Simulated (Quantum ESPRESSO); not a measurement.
# Bands by layer and vacuum level of bilayer TlF, part 4 of 11

Aim: the bands that angle-resolved photoemission would see on bilayer TlF, and the vacuum level.

Quantum ESPRESSO 7.5; DFT, PBE, plane waves, ultrasoft GBRV pseudopotentials, scalar-relativistic (the session's first sound run).

So far, gap on the k-mesh (eV): step 2 (the crystal that the slab is cut from) 2.05.

## Step 6: Projected DOS and spectra

projwfc.x splits the states by atom and shell, which the spectra need, since each shell has its own cross section.

File projwfc.in:

```
&projwfc
  prefix = 'pes'
  outdir = './tmp'
  filpdos = 'pes'
  ngauss = 0
  degauss = 0.00882
  DeltaE = 0.05
  Emin = -30.03
  Emax = 11.97
/
```

Started as:

```
$ OMP_NUM_THREADS=1 mpirun -n 4 projwfc.x -in projwfc.in > projwfc.out
```

The log of the run:

```text
[banner, memory and clock lines left out]
Program PROJWFC v.7.5 starts

          URL

     ./tmp/pes.save/

     IMPORTANT: XC functional enforced from input :
     Exchange-correlation= PBE
                           (   1   4   3   4   0   0   0)
     Any further DFT definition will be discarded
     Please, verify this is what you really want

     Check: negative core charge=   -0.000005

     negative rho (up, down):  1.064E-01 0.000E+00

     Gaussian broadening (read from input): ngauss,degauss=   0    0.008820

     Calling projwave ....
     one sub-group per band group will be used

     linear algebra parallelized on   4 procs

  Problem Sizes
  natomwfc =           26
  nx       =           13
  nbnd     =           28
  nkstot   =           15
  npwx     =         1932
  nkb      =           52

     Atomic states used for projection
     (read from pseudopotential files):

     state #   1: atom   1 (Tl ), wfc  1 (l=2 m= 1)
     state #   2: atom   1 (Tl ), wfc  1 (l=2 m= 2)
     state #   3: atom   1 (Tl ), wfc  1 (l=2 m= 3)
     state #   4: atom   1 (Tl ), wfc  1 (l=2 m= 4)
     state #   5: atom   1 (Tl ), wfc  1 (l=2 m= 5)
     state #   6: atom   1 (Tl ), wfc  2 (l=0 m= 1)
     state #   7: atom   1 (Tl ), wfc  3 (l=1 m= 1)
     state #   8: atom   1 (Tl ), wfc  3 (l=1 m= 2)
     state #   9: atom   1 (Tl ), wfc  3 (l=1 m= 3)
     state #  10: atom   2 (F  ), wfc  1 (l=0 m= 1)
     state #  11: atom   2 (F  ), wfc  2 (l=1 m= 1)
     state #  12: atom   2 (F  ), wfc  2 (l=1 m= 2)
     state #  13: atom   2 (F  ), wfc  2 (l=1 m= 3)
     state #  14: atom   3 (Tl ), wfc  1 (l=2 m= 1)
     state #  15: atom   3 (Tl ), wfc  1 (l=2 m= 2)
     state #  16: atom   3 (Tl ), wfc  1 (l=2 m= 3)
     state #  17: atom   3 (Tl ), wfc  1 (l=2 m= 4)
     state #  18: atom   3 (Tl ), wfc  1 (l=2 m= 5)
     state #  19: atom   3 (Tl ), wfc  2 (l=0 m= 1)
     state #  20: atom   3 (Tl ), wfc  3 (l=1 m= 1)
     state #  21: atom   3 (Tl ), wfc  3 (l=1 m= 2)
     state #  22: atom   3 (Tl ), wfc  3 (l=1 m= 3)
     state #  23: atom   4 (F  ), wfc  1 (l=0 m= 1)
     state #  24: atom   4 (F  ), wfc  2 (l=1 m= 1)
     state #  25: atom   4 (F  ), wfc  2 (l=1 m= 2)
     state #  26: atom   4 (F  ), wfc  2 (l=1 m= 3)

 k =   0.0000000000  0.0000000000  0.0000000000
==== e(   1) =   -22.59128 eV ====
     psi = 0.452*[#  10]+0.452*[#  23]+0.029*[#   7]+0.029*[#  20]+0.019*[#   6]
          +0.019*[#  19]
    |psi|^2 = 1.000
==== e(   2) =   -22.41152 eV ====
     psi = 0.490*[#  10]+0.490*[#  23]+0.004*[#   1]+0.004*[#  14]+0.003*[#   6]
          +0.003*[#  19]+0.003*[#   7]+0.003*[#  20]
    |psi|^2 = 0.999
==== e(   3) =   -11.03308 eV ====
     psi = 0.500*[#   4]+0.500*[#  17]
    |psi|^2 = 1.000
==== e(   4) =   -11.00790 eV ====
     psi = 0.500*[#   4]+0.500*[#  17]
    |psi|^2 = 1.000
==== e(   5) =   -10.96387 eV ====
     psi = 0.490*[#   1]+0.490*[#  14]+0.010*[#  11]+0.010*[#  24]
    |psi|^2 = 1.000
==== e(   6) =   -10.84169 eV ====
     psi = 0.249*[#   2]+0.249*[#   3]+0.249*[#  15]+0.249*[#  16]+0.001*[#  12]
          +0.001*[#  13]+0.001*[#  25]+0.001*[#  26]
    |psi|^2 = 1.000
==== e(   7) =   -10.84169 eV ====
     psi = 0.249*[#   2]+0.249*[#   3]+0.249*[#  15]+0.249*[#  16]+0.001*[#  12]
          +0.001*[#  13]+0.001*[#  25]+0.001*[#  26]
    |psi|^2 = 1.000
==== e(   8) =   -10.77918 eV ====
     psi = 0.495*[#   1]+0.495*[#  14]+0.004*[#  10]+0.004*[#  23]
    |psi|^2 = 1.000
==== e(   9) =   -10.75959 eV ====
     psi = 0.250*[#   2]+0.250*[#   3]+0.250*[#  15]+0.250*[#  16]
    |psi|^2 = 1.000
==== e(  10) =   -10.75959 eV ====
     psi = 0.250*[#   2]+0.250*[#   3]+0.250*[#  15]+0.250*[#  16]
    |psi|^2 = 1.000
==== e(  11) =   -10.75602 eV ====
     psi = 0.500*[#   5]+0.500*[#  18]
    |psi|^2 = 1.000
==== e(  12) =   -10.73988 eV ====
     psi = 0.500*[#   5]+0.500*[#  18]
    |psi|^2 = 1.000
==== e(  13) =    -6.33009 eV ====
     psi = 0.320*[#   6]+0.320*[#  19]+0.152*[#  11]+0.152*[#  24]+0.024*[#   7]
          +0.024*[#  20]+0.003*[#  10]+0.003*[#  23]
    |psi|^2 = 0.999
==== e(  14) =    -5.65882 eV ====
     psi = 0.452*[#   6]+0.452*[#  19]+0.024*[#  10]+0.024*[#  23]+0.018*[#  11]
          +0.018*[#  24]+0.005*[#   7]+0.005*[#  20]
    |psi|^2 = 0.998
==== e(  15) =    -4.37949 eV ====
     psi = 0.404*[#  11]+0.404*[#  24]+0.056*[#   7]+0.056*[#  20]+0.026*[#   6]
          +0.026*[#  19]+0.010*[#   1]+0.010*[#  14]
    |psi|^2 = 0.993
==== e(  16) =    -4.26084 eV ====
     psi = 0.232*[#  12]+0.232*[#  13]+0.232*[#  25]+0.232*[#  26]+0.016*[#   8]
          +0.016*[#   9]+0.016*[#  21]+0.016*[#  22]+0.001*[#   2]+0.001*[#   3]
          +0.001*[#  15]+0.001*[#  16]
    |psi|^2 = 0.997
[...]
psi = 0.232*[#  12]+0.232*[#  13]+0.232*[#  25]+0.232*[#  26]+0.016*[#   8]
          +0.016*[#   9]+0.016*[#  21]+0.016*[#  22]+0.001*[#   2]+0.001*[#   3]
          +0.001*[#  15]+0.001*[#  16]
[...]
psi = 0.243*[#  12]+0.243*[#  13]+0.243*[#  25]+0.243*[#  26]+0.006*[#   8]
          +0.006*[#   9]+0.006*[#  21]+0.006*[#  22]
[...]
psi = 0.243*[#  12]+0.243*[#  13]+0.243*[#  25]+0.243*[#  26]+0.006*[#   8]
          +0.006*[#   9]+0.006*[#  21]+0.006*[#  22]
[...]
psi = 0.334*[#  11]+0.334*[#  24]+0.111*[#   6]+0.111*[#  19]+0.050*[#   7]
          +0.050*[#  20]+0.002*[#  10]+0.002*[#  23]
[...]
psi = 0.356*[#   7]+0.356*[#  20]+0.053*[#  11]+0.053*[#  24]+0.018*[#  10]
          +0.018*[#  23]+0.003*[#   6]+0.003*[#  19]
[...]
psi = 0.368*[#   7]+0.368*[#  20]+0.055*[#   6]+0.055*[#  19]+0.009*[#  11]
          +0.009*[#  24]
[...]
psi = 0.026*[#   7]+0.026*[#  20]+0.006*[#  11]+0.006*[#  24]+0.002*[#  10]
          +0.002*[#  23]
[...]
psi = 0.045*[#   7]+0.045*[#  20]+0.008*[#   6]+0.008*[#  19]+0.002*[#  11]
          +0.002*[#  24]
[...]
+0.001*[#  23]
[...]
+0.015*[#  13]+0.015*[#  25]+0.015*[#  26]
[...]
+0.015*[#  13]+0.015*[#  25]+0.015*[#  26]
[...]
+0.006*[#  13]+0.006*[#  25]+0.006*[#  26]
[...]
k =   0.0000000000  0.1250000000  0.0000000000
[...]
+0.014*[#  19]+0.006*[#   8]+0.006*[#   9]+0.006*[#  21]+0.006*[#  22]

[...]
+0.003*[#   9]+0.003*[#  21]+0.003*[#  22]+0.003*[#   7]+0.003*[#  20]
          +0.002*[#   6]+0.002*[#  19]
[...]
+0.001*[#   3]+0.001*[#  15]+0.001*[#  16]
[...]
+0.001*[#  12]+0.001*[#  13]+0.001*[#  25]+0.001*[#  26]
[...]
k =   0.0000000000 -0.5000000000  0.0000000000
[...]
+0.001*[#   1]+0.001*[#  14]
[...]
+0.001*[#   1]+0.001*[#  14]
[...]
+0.002*[#  12]+0.002*[#  13]+0.002*[#  25]+0.002*[#  26]
[...]
+0.002*[#  12]+0.002*[#  13]+0.002*[#  25]+0.002*[#  26]
[...]
psi = 0.003*[#   7]+0.003*[#  20]
[...]
psi = 0.003*[#   7]+0.003*[#  20]
[...]
psi = 0.008*[#   7]+0.008*[#  20]+0.001*[#  11]+0.001*[#  24]
[...]
psi = 0.008*[#   7]+0.008*[#  20]+0.001*[#  11]+0.001*[#  24]
[...]
k =   0.1250000000  0.1250000000  0.0000000000
[...]
+0.001*[#   6]+0.001*[#  19]
[...]
psi = 0.499*[#   4]+0.499*[#  17]
[...]
+0.002*[#  25]+0.002*[#  26]
[...]
+0.001*[#  11]+0.001*[#  24]
[...]
psi = 0.250*[#   2]+0.250*[#   3]+0.250*[#  15]+0.250*[#  16]
[...]
+0.001*[#   8]+0.001*[#   9]+0.001*[#  21]+0.001*[#  22]
[...]
k =   0.1250000000  0.2500000000  0.0000000000
[...]
+0.002*[#  12]+0.002*[#  13]+0.002*[#  25]+0.002*[#  26]
[...]
k =   0.1250000000  0.3750000000  0.0000000000
[...]
k =   0.1250000000 -0.5000000000  0.0000000000
[...]
psi = 0.011*[#   8]+0.011*[#   9]+0.011*[#  21]+0.011*[#  22]
[...]
psi = 0.011*[#   8]+0.011*[#   9]+0.011*[#  21]+0.011*[#  22]
[...]
k =   0.2500000000  0.2500000000  0.0000000000
[...]
k =   0.2500000000  0.3750000000  0.0000000000
[...]
psi = 0.019*[#   7]+0.019*[#  20]+0.002*[#  11]+0.002*[#  24]
[...]
k =   0.2500000000 -0.5000000000  0.0000000000
[...]
k =   0.3750000000  0.3750000000  0.0000000000
[...]
+0.007*[#  12]+0.007*[#  13]+0.007*[#  25]+0.007*[#  26]
[...]
+0.006*[#  25]+0.006*[#  26]+0.002*[#   6]+0.002*[#  19]
[...]
psi = 0.012*[#   7]+0.012*[#  20]+0.001*[#  11]+0.001*[#  24]
[...]
k =   0.3750000000 -0.5000000000  0.0000000000
[...]
+0.002*[#   6]+0.002*[#  19]+0.001*[#   1]+0.001*[#  14]
[...]
+0.002*[#   6]+0.002*[#  19]+0.001*[#   1]+0.001*[#  14]
[...]
+0.003*[#  10]+0.003*[#  23]
[...]
+0.003*[#  10]+0.003*[#  23]
[...]
+0.015*[#  18]
[...]
+0.015*[#  18]
[...]
+0.001*[#   8]+0.001*[#   9]+0.001*[#  21]+0.001*[#  22]
[...]
+0.001*[#   8]+0.001*[#   9]+0.001*[#  21]+0.001*[#  22]
[...]
+0.007*[#  10]+0.007*[#  23]
[...]
+0.007*[#  10]+0.007*[#  23]
[...]
+0.012*[#   6]+0.012*[#  19]+0.003*[#  11]+0.003*[#  24]
[...]
+0.012*[#   6]+0.012*[#  19]+0.003*[#  11]+0.003*[#  24]
[...]
+0.002*[#  19]
[...]
+0.021*[#  22]+0.018*[#  11]+0.018*[#  24]+0.006*[#  12]+0.006*[#  13]
          +0.006*[#  25]+0.006*[#  26]+0.005*[#  10]+0.005*[#  23]+0.002*[#   6]
          +0.002*[#  19]
[...]
psi = 0.001*[#   7]+0.001*[#  20]
[...]
psi = 0.001*[#   7]+0.001*[#  20]
[...]
k =  -0.5000000000 -0.5000000000  0.0000000000
[...]
+0.003*[#  18]+0.002*[#   6]+0.002*[#  19]+0.001*[#   1]+0.001*[#  14]

[...]
+0.003*[#  18]+0.002*[#   6]+0.002*[#  19]+0.001*[#   1]+0.001*[#  14]

[...]
+0.005*[#  24]
[...]
+0.005*[#  24]
[...]
psi = 0.250*[#   2]+0.250*[#   3]+0.250*[#  15]+0.250*[#  16]
[...]
psi = 0.250*[#   2]+0.250*[#   3]+0.250*[#  15]+0.250*[#  16]
[...]
psi = 0.500*[#   4]+0.500*[#  17]
[...]
psi = 0.500*[#   4]+0.500*[#  17]
[...]
+0.052*[#   9]+0.052*[#  21]+0.052*[#  22]+0.002*[#   2]+0.002*[#   3]
          +0.002*[#  15]+0.002*[#  16]
[...]
+0.052*[#   9]+0.052*[#  21]+0.052*[#  22]+0.002*[#   2]+0.002*[#   3]
          +0.002*[#  15]+0.002*[#  16]
[...]
+0.005*[#  20]+0.005*[#   1]+0.005*[#  14]+0.001*[#  10]+0.001*[#  23]
          +0.001*[#   5]+0.001*[#  18]
[...]
+0.005*[#  20]+0.005*[#   1]+0.005*[#  14]+0.001*[#  10]+0.001*[#  23]
          +0.001*[#   5]+0.001*[#  18]
[...]
+0.027*[#   9]+0.027*[#  21]+0.027*[#  22]
[...]
+0.027*[#   9]+0.027*[#  21]+0.027*[#  22]
[...]
psi = 0.293*[#   6]+0.293*[#  19]+0.185*[#  11]+0.185*[#  24]+0.018*[#   7]
          +0.018*[#  20]
[...]
psi = 0.293*[#   6]+0.293*[#  19]+0.185*[#  11]+0.185*[#  24]+0.018*[#   7]
          +0.018*[#  20]
[...]
==== e(  21) =     3.18218 eV ====
     psi = 0.220*[#   8]+0.220*[#   9]+0.220*[#  21]+0.220*[#  22]+0.026*[#  12]
          +0.026*[#  13]+0.026*[#  25]+0.026*[#  26]
    |psi|^2 = 0.986
==== e(  22) =     3.18218 eV ====
     psi = 0.220*[#   8]+0.220*[#   9]+0.220*[#  21]+0.220*[#  22]+0.026*[#  12]
          +0.026*[#  13]+0.026*[#  25]+0.026*[#  26]
    |psi|^2 = 0.986
==== e(  23) =     3.22488 eV ====
     psi = 0.192*[#   8]+0.192*[#   9]+0.192*[#  21]+0.192*[#  22]+0.049*[#  12]
          +0.049*[#  13]+0.049*[#  25]+0.049*[#  26]
    |psi|^2 = 0.964
==== e(  24) =     3.22488 eV ====
     psi = 0.192*[#   8]+0.192*[#   9]+0.192*[#  21]+0.192*[#  22]+0.049*[#  12]
          +0.049*[#  13]+0.049*[#  25]+0.049*[#  26]
    |psi|^2 = 0.964
==== e(  25) =     4.92075 eV ====
     psi = 0.448*[#   7]+0.448*[#  20]+0.017*[#  11]+0.017*[#  24]+0.007*[#  10]
          +0.007*[#  23]+0.003*[#   6]+0.003*[#  19]
    |psi|^2 = 0.952
==== e(  26) =     4.92075 eV ====
     psi = 0.448*[#   7]+0.448*[#  20]+0.017*[#  11]+0.017*[#  24]+0.007*[#  10]
          +0.007*[#  23]+0.003*[#   6]+0.003*[#  19]
    |psi|^2 = 0.952
==== e(  27) =     7.35655 eV ====
     psi = 0.001*[#  11]+0.001*[#  24]
    |psi|^2 = 0.003
==== e(  28) =     7.35661 eV ====
     psi = 0.001*[#  11]+0.001*[#  24]
    |psi|^2 = 0.003

Lowdin Charges:

     Atom #   1: total charge =  12.4717, s =  1.7933,
     Atom #   1: total charge =  12.4717, p =  0.6837, pz=  0.2385, px=  0.2226, py=  0.2226,
     Atom #   1: total charge =  12.4717, d =  9.9947, dz2=  1.9983, dxz=  1.9994, dyz=  1.9994, dx2-y2=  1.9985, dxy=  1.9991,
     Atom #   2: total charge =   7.4989, s =  1.9075,
     Atom #   2: total charge =   7.4989, p =  5.5914, pz=  1.8581, px=  1.8667, py=  1.8667,
     Atom #   2: total charge =   7.4989, d =  0.0000, dz2=  0.0000, dxz=  0.0000, dyz=  0.0000, dx2-y2=  0.0000, dxy=  0.0000,
     Atom #   3: total charge =  12.4717, s =  1.7933,
     Atom #   3: total charge =  12.4717, p =  0.6837, pz=  0.2385, px=  0.2226, py=  0.2226,
     Atom #   3: total charge =  12.4717, d =  9.9947, dz2=  1.9983, dxz=  1.9994, dyz=  1.9994, dx2-y2=  1.9985, dxy=  1.9991,
     Atom #   4: total charge =   7.4989, s =  1.9075,
     Atom #   4: total charge =   7.4989, p =  5.5914, pz=  1.8581, px=  1.8667, py=  1.8667,
     Atom #   4: total charge =   7.4989, d =  0.0000, dz2=  0.0000, dxz=  0.0000, dyz=  0.0000, dx2-y2=  0.0000, dxy=  0.0000,
     Spilling Parameter:   0.0015
```

The job ended after 1.3 s (4 MPI ranks of Intel Xeon 6975P-C (Granite Rapids), shared host).

This step gave:

```
zero of energy                                 : valence-band maximum
gap from the DOS mesh                          : 3.631 eV
share of occupied states in no projected shell : 0.0018 of the occupied states in the window
```

The DOS has structure finer than the step of the table below, so its rows give means over 1 eV, whole bins alone (the curve runs from -20.7 to 7.35 eV). Peaks (eV: height): total -20.2: 14.5, -8.6: 68.2, -1.5: 10.7; Tl 5d -8.6: 67.7; F 2p -4.1: 2.5, -1.5: 10.3, -0.3: 3.11; Tl 6s -4.1: 3.34, -3.7: 2.64, -0.1: 2.24; Tl 6p 4.4: 3.25, 5.0: 3.41, 6.2: 4.87, 7.2: 3.24.

The DOS by E, zero at the valence-band maximum; means over each step; values in states/eV/cell:

| E (eV) | total | Tl 5d | F 2p | Tl 6s | Tl 6p | F 2s |
| --- | --- | --- | --- | --- | --- | --- |
| -20 | 3.83 | 0.0173 | 4.3e-4 | 0.0195 | 0.210 | 3.58 |
| -19 | 0 | 0 | 0 | 0 | 0 | 0 |
| -18 | 0 | 0 | 0 | 0 | 0 | 0 |
| -17 | 0 | 0 | 0 | 0 | 0 | 0 |
| -16 | 0 | 0 | 0 | 0 | 0 | 0 |
| -15 | 0 | 0 | 0 | 0 | 0 | 0 |
| -14 | 0 | 0 | 0 | 0 | 0 | 0 |
| -13 | 0 | 0 | 0 | 0 | 0 | 0 |
| -12 | 0 | 0 | 0 | 0 | 0 | 0 |
| -11 | 0 | 0 | 0 | 0 | 0 | 0 |
| -10 | 0 | 0 | 0 | 0 | 0 | 0 |
| -9 | 17.7 | 17.6 | 0.0974 | 0.00677 | 0.0107 | 0.0142 |
| -8 | 2.28 | 2.27 | 0.00605 | 4.4e-4 | 8.7e-4 | 0.00361 |
| -7 | 0 | 0 | 0 | 0 | 0 | 0 |
| -6 | 0 | 0 | 0 | 0 | 0 | 0 |
| -5 | 9.0e-4 | 0 | 3.7e-4 | 5.0e-4 | 1.5e-5 | 0 |
| -4 | 3.42 | 0.0211 | 1.35 | 1.80 | 0.203 | 0.0417 |
| -3 | 0.905 | 0.00741 | 0.555 | 0.230 | 0.106 | 0.00450 |
| -2 | 6.92 | 0.0674 | 6.25 | 0.0826 | 0.481 | 0.00477 |
| -1 | 1.91 | 0.0126 | 1.49 | 0.317 | 0.0748 | 0.00509 |
| 0 | 2.84 | 0.00388 | 1.42 | 1.13 | 0.268 | 0.00588 |
| 1 | 0 | 0 | 0 | 0 | 0 | 0 |
| 2 | 0 | 0 | 0 | 0 | 0 | 0 |
| 3 | 0.0150 | 0 | 6.1e-4 | 7.0e-5 | 0.0129 | 9.8e-4 |
| 4 | 1.63 | 0.00166 | 0.101 | 0.0471 | 1.32 | 0.0771 |
| 5 | 2.62 | 0.00229 | 0.177 | 0.129 | 2.00 | 0.0546 |
| 6 | 3.96 | 0.00298 | 0.236 | 0.146 | 2.67 | 0.0228 |

Sums over each group's atoms; a table of it gives point samples, which can step over narrow peaks. The DOS of the group by E, zero at the valence-band maximum; 7 of 10 lines; values in states/eV:

| E (eV) | layer 1: Tl 5d | layer 2: Tl 5d | layer 1: F 2p | layer 2: F 2p | layer 1: Tl 6s | layer 2: Tl 6s | layer 1: Tl 6p |
| --- | --- | --- | --- | --- | --- | --- | --- |
| -20 | 0.00447 | 0.00447 | 8.2e-5 | 8.2e-5 | 0.00185 | 0.00185 | 0.0337 |
| -18 | 0 | 0 | 0 | 0 | 0 | 0 | 0 |
| -16 | 0 | 0 | 0 | 0 | 0 | 0 | 0 |
| -14 | 0 | 0 | 0 | 0 | 0 | 0 | 0 |
| -12 | 0 | 0 | 0 | 0 | 0 | 0 | 0 |
| -10 | 0 | 0 | 0 | 0 | 0 | 0 | 0 |
| -8 | 3.5e-5 | 3.5e-5 | 0 | 0 | 0 | 0 | 0 |
| -6 | 0 | 0 | 0 | 0 | 0 | 0 | 0 |
| -4 | 0.0166 | 0.0166 | 1.05 | 1.05 | 1.36 | 1.36 | 0.134 |
| -2 | 0.0413 | 0.0413 | 3.55 | 3.55 | 0.0633 | 0.0633 | 0.360 |
| 0 | 0.00126 | 0.00126 | 0.760 | 0.760 | 0.646 | 0.646 | 0.158 |
| 2 | 0 | 0 | 0 | 0 | 0 | 0 | 0 |
| 4 | 5.3e-4 | 5.3e-4 | 0.0350 | 0.0350 | 0.0134 | 0.0134 | 0.465 |
| 6 | 0.00143 | 0.00143 | 0.0976 | 0.0976 | 0.0950 | 0.0950 | 1.40 |

This run's widths, added to any smearing of the DOS itself: Gaussian 0.1 eV, Lorentzian 0.05 eV plus 0.03 an eV of depth. Table of intensity by binding energy, zero at the valence-band maximum; values in % of the maximum within 13 eV:

| binding energy (eV) | 21.2 eV | 40.8 eV | 900 eV | 1486.7 eV | 8047.8 eV |
| --- | --- | --- | --- | --- | --- |
| -1 | 0.351 | 0.0681 | 0.0537 | 0.0467 | 0.0537 |
| 0 | 20.7 | 1.84 | 1.24 | 0.892 | 2.00 |
| 1 | 8.84 | 0.893 | 0.415 | 0.251 | 0.312 |
| 2 | 78.4 | 7.68 | 2.82 | 1.40 | 0.965 |
| 3 | 4.93 | 0.561 | 0.353 | 0.264 | 0.390 |
| 4 | 23.1 | 2.20 | 1.94 | 1.52 | 3.36 |
| 5 | 0.705 | 0.311 | 0.299 | 0.285 | 0.327 |
| 6 | 0.228 | 0.490 | 0.487 | 0.481 | 0.490 |
| 7 | 0.122 | 1.22 | 1.22 | 1.22 | 1.22 |
| 8 | - | 8.10 | 8.10 | 8.10 | 8.10 |
| 9 | - | 31.6 | 31.6 | 31.6 | 31.6 |
| 10 | - | 1.88 | 1.88 | 1.88 | 1.88 |
| 11 | - | 0.611 | 0.619 | 0.615 | 0.612 |
| 12 | - | 0.300 | 0.312 | 0.306 | 0.303 |
| 13 | - | 0.179 | 0.194 | 0.187 | 0.183 |
| 14 | - | 0.119 | 0.141 | 0.131 | 0.125 |
| 15 | - | 0.0862 | 0.117 | 0.104 | 0.0941 |
| 16 | - | 0.0665 | 0.113 | 0.0934 | 0.0789 |
| 17 | - | 0.0553 | 0.135 | 0.102 | 0.0766 |
| 18 | - | 0.0527 | 0.216 | 0.148 | 0.0967 |
| 19 | - | 0.0743 | 0.573 | 0.367 | 0.210 |
| 20 | - | 0.424 | 5.08 | 3.16 | 1.69 |

Maxima picked by a test of local sharpness, so broad peaks and shoulders can be missing; peaks within 0.45 eV of a curve's cut are left out. Valence peaks, by row:

| photon energy (eV) | binding energy (eV) | height (% of the maximum within 13 eV) | main shell | its share (%) |
| --- | --- | --- | --- | --- |
| 21.2 | 4.071 | 23.9 | F 2p | 85.71 |
| 21.2 | 3.821 | 22.17 | F 2p | 84.16 |
| 21.2 | 1.621 | 100 | F 2p | 98.96 |
| 21.2 | 0.3211 | 36.1 | F 2p | 88.75 |
| 40.8 | 8.671 | 100 | Tl 5d | 99.82 |
| 40.8 | 1.621 | 9.869 | F 2p | 96.17 |
| 900 | 20.27 | 7.988 | F 2s | 98.46 |
| 900 | 8.671 | 100 | Tl 5d | 99.87 |
| 1487 | 20.27 | 4.964 | F 2s | 97.5 |
| 1487 | 8.671 | 100 | Tl 5d | 99.93 |
| 8048 | 8.671 | 100 | Tl 5d | 99.95 |

The intensity has structure finer than the step of the table below, so its rows give means over 1 eV, whole bins alone (the curve runs from -20.7 to 1.45 eV). Peaks (eV: height): F K -1.7: 99.7, -0.2: 32.3; F K, E along x -1.6: 102; F K, E along y -1.6: 102; F K, E along z -4.0: 25.0, -1.8: 104, -0.3: 39.2.

Shapes are the site's partial DOS without matrix elements, which overweights lines from ligand s bands. Intensity against emission energy less the core level's binding energy, zero at the valence-band maximum; means over each step; values in % of the unpolarised maximum:

| emission energy less the core level's binding energy (eV) | F K | F K, E along x | F K, E along y | F K, E along z |
| --- | --- | --- | --- | --- |
| -20 | 0.0258 | 0.0235 | 0.0235 | 0.0304 |
| -19 | 0.0261 | 0.0255 | 0.0255 | 0.0272 |
| -18 | 0.0291 | 0.0287 | 0.0287 | 0.0299 |
| -17 | 0.0332 | 0.0328 | 0.0328 | 0.0340 |
| -16 | 0.0384 | 0.0380 | 0.0380 | 0.0394 |
| -15 | 0.0451 | 0.0445 | 0.0445 | 0.0463 |
| -14 | 0.0538 | 0.0530 | 0.0530 | 0.0554 |
| -13 | 0.0657 | 0.0646 | 0.0646 | 0.0681 |
| -12 | 0.0833 | 0.0814 | 0.0814 | 0.0870 |
| -11 | 0.113 | 0.110 | 0.110 | 0.120 |
| -10 | 0.199 | 0.188 | 0.188 | 0.219 |
| -9 | 1.06 | 0.957 | 0.957 | 1.27 |
| -8 | 0.609 | 0.545 | 0.545 | 0.736 |
| -7 | 0.383 | 0.369 | 0.369 | 0.411 |
| -6 | 0.640 | 0.614 | 0.614 | 0.692 |
| -5 | 2.32 | 2.09 | 2.09 | 2.78 |
| -4 | 16.8 | 15.6 | 15.6 | 19.2 |
| -3 | 14.5 | 15.3 | 15.3 | 13.0 |
| -2 | 74.2 | 73.5 | 73.5 | 75.5 |
| -1 | 31.8 | 34.7 | 34.7 | 25.9 |
| 0 | 19.3 | 18.2 | 18.2 | 21.7 |

[end of part 4 of 11]

[Logs are printed without paths, hosts, clocks, repeated set-up lines and the standing remarks that a program may print on its own settings, such as how far it seeks lower states.]

[Hosts, paths, dates, database ids (printed as entryN), source tags and the programs' standing remarks are cut or masked in the printed files.]

[Maps of the electrostatic potential energy from the unnamed code leave out the sawtooth potential of an applied field or a dipole correction, so their vacuum need not be flat; work functions include it.]
